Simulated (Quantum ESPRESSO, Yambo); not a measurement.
SiC (P6_3mc), treated twice.

```xyz
4
Lattice="3.0735 0.0000 0.0000 -1.5368 2.6617 0.0000 0.0000 0.0000 5.0452" Properties=species:S:1:pos:R:3 pbc="T T T"
Si    0.0000    1.7745    2.5206
Si    1.5368    0.8872    5.0432
C     0.0000    1.7745    4.4166
C     1.5368    0.8872    1.8940
```

The cell and positions are those that the Materials Project relaxed with its own functionals (PBE, PBE+U or r2SCAN), kept fixed.

The first (Yambo, G0W0 on PBE, norm-conserving files, 3×3×4 mesh, 180 bands, screening to 210.9 eV, Godby-Needs plasmon pole) moved the gap on the mesh from 2.28 eV to 2.99 eV.

Q: What gap does the second give (Yambo, evGW on PBE, norm-conserving files, 3×3×4 mesh, 180 bands, screening to 210.9 eV, Godby-Needs plasmon pole, carried to self-consistency)?

3.31 eV, that is +0.32 eV from the first. Updating W too weakens the screening and widens the gap further.

The 3×3×4 mesh is coarse for this cell, which bears on the long-range parts of exchange and screening.

Measured cost of this study's runs, whether or not they are used above (PBE, SiC, 4 atoms, cutoff 74 Ry), all on 4 MPI ranks of Arm Neoverse V1, shared host:

| program | run | k-mesh | bands | runs | wall time |
| --- | --- | --- | --- | --- | --- |
| Quantum ESPRESSO's pw.x | SCF | 6×6×4 | – | 1 | 5.4 s |
| Quantum ESPRESSO's pw.x | states at fixed density | 3×3×4 | 180 | 1 | 16 s |

Each time is that of one step. Some steps read the files of earlier runs, which need not all be listed here.

[Paths, hosts, dates, memory and timing lines, banners, echoed tables and standing remarks are left out of the program output.]

[Logs are printed without paths, hosts, clocks, repeated set-up lines and the standing remarks that a program may print on its own settings, such as how far it seeks lower states.]

[Runs of the session that timed out or met a known fault of the program may be left out.]

[Hosts, paths, dates, database ids (printed as entryN), source tags and the programs' standing remarks are cut or masked in the printed files.]

[This study's Quantum ESPRESSO runs used version 7.5.]
